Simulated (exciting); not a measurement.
Two BSE runs for the F K edge of BaF2 (Frankdicksonite), space group Fm-3m. Run A: exciting, all-electron LAPW+lo, LDA, exchange and screened direct term (singlet BSE), 4×4×4 shifted k points, 34 conduction bands, |G+q| up to 3 bohr⁻¹, full RPA screening with nempty = 58, Lorentzian half width 0.45 eV. Run B has a fault in its input.

Energy from the Kohn–Sham onset, core level to the lowest empty state found on the meshes used; one zero for both, scaled to A's maximum:

| E (eV) | A | B |
| --- | --- | --- |
| -6.5 | 0.01 | 0.02 |
| -6.0 | 0.02 | 0.02 |
| -5.5 | 0.02 | 0.03 |
| -5.0 | 0.02 | 0.03 |
| -4.5 | 0.03 | 0.04 |
| -4.0 | 0.04 | 0.06 |
| -3.5 | 0.05 | 0.09 |
| -3.0 | 0.08 | 0.15 |
| -2.5 | 0.14 | 0.32 |
| -2.0 | 0.31 | 0.88 |
| -1.5 | 0.84 | 1.08 |
| -1.0 | 0.72 | 0.44 |
| -0.5 | 0.34 | 0.31 |
| 0.0 | 0.31 | 0.40 |
| 0.5 | 0.40 | 0.59 |
| 1.0 | 0.65 | 0.85 |
| 1.5 | 0.81 | 0.63 |
| 2.0 | 0.62 | 0.43 |
| 2.5 | 0.49 | 0.34 |
| 3.0 | 0.40 | 0.30 |
| 3.5 | 0.33 | 0.23 |
| 4.0 | 0.23 | 0.17 |
| 4.5 | 0.19 | 0.17 |
| 5.0 | 0.18 | 0.15 |
| 5.5 | 0.17 | 0.16 |
| 6.0 | 0.18 | 0.17 |
| 6.5 | 0.19 | 0.17 |
| 7.0 | 0.17 | 0.15 |
| 7.5 | 0.16 | 0.14 |
| 8.0 | 0.15 | 0.14 |
| 8.5 | 0.16 | 0.16 |
| 9.0 | 0.16 | 0.15 |
| 9.5 | 0.14 | 0.13 |
| 10.0 | 0.14 | 0.14 |
| 10.5 | 0.16 | 0.17 |
| 11.0 | 0.17 | 0.17 |
| 11.5 | 0.19 | 0.18 |
| 12.0 | 0.18 | 0.17 |
| 12.5 | 0.19 | 0.18 |
| 13.0 | 0.19 | 0.17 |
| 13.5 | 0.17 | 0.16 |
| 14.0 | 0.18 | 0.17 |
| 14.5 | 0.18 | 0.16 |
| 15.0 | 0.15 | 0.13 |
| 15.5 | 0.13 | 0.11 |
| 16.0 | 0.10 | 0.09 |
| 16.5 | 0.09 | 0.09 |
| 17.0 | 0.09 | 0.09 |
| 17.5 | 0.10 | 0.10 |
| 18.0 | 0.11 | 0.12 |
| 18.5 | 0.13 | 0.15 |
| 19.0 | 0.18 | 0.20 |
| 19.5 | 0.22 | 0.24 |
| 20.0 | 0.25 | 0.24 |
| 20.5 | 0.24 | 0.22 |
| 21.0 | 0.25 | 0.22 |
| 21.5 | 0.23 | 0.19 |
| 22.0 | 0.19 | 0.16 |
| 22.5 | 0.18 | 0.16 |
| 23.0 | 0.18 | 0.17 |
| 23.5 | 0.19 | 0.16 |

What most likely went wrong in run B?

Far too few empty states in the screening (empty states in the screening from 58 to 8). Against run A the r.m.s. difference is 41 %. Moving the earlier curve by -0.4 eV leaves 15 %. The highest maximum lies at -1.7 eV (1.27), against -1.3 eV (1.00). The first bright state moves from -1.32 to -1.70 eV. Too few states underscreen, so the attraction is too strong. Other settings could leave a like mark; this is the change that was made.

Wall times in the study that this comes from, which may hold more runs than are used here (exciting, LDA, LAPW, BaF2, 3 atoms, k-mesh 4×4×4), all on 2 MPI ranks of Arm Neoverse N1, shared host:

| run | empty bands | runs | wall time |
| --- | --- | --- | --- |
| SCF | – | 2 | 30 s to 1.9 min each |
| core-level BSE | 34 | 1 | 35 min |
| core-level BSE, from stored matrix elements (altered settings) | 34 | 1 | 18 min |

Each time is that of one step. Some steps read the files of earlier runs, which need not all be listed here.

[Hosts, paths, dates, database ids (printed as entryN), source tags and the programs' standing remarks are cut or masked in the printed files.]
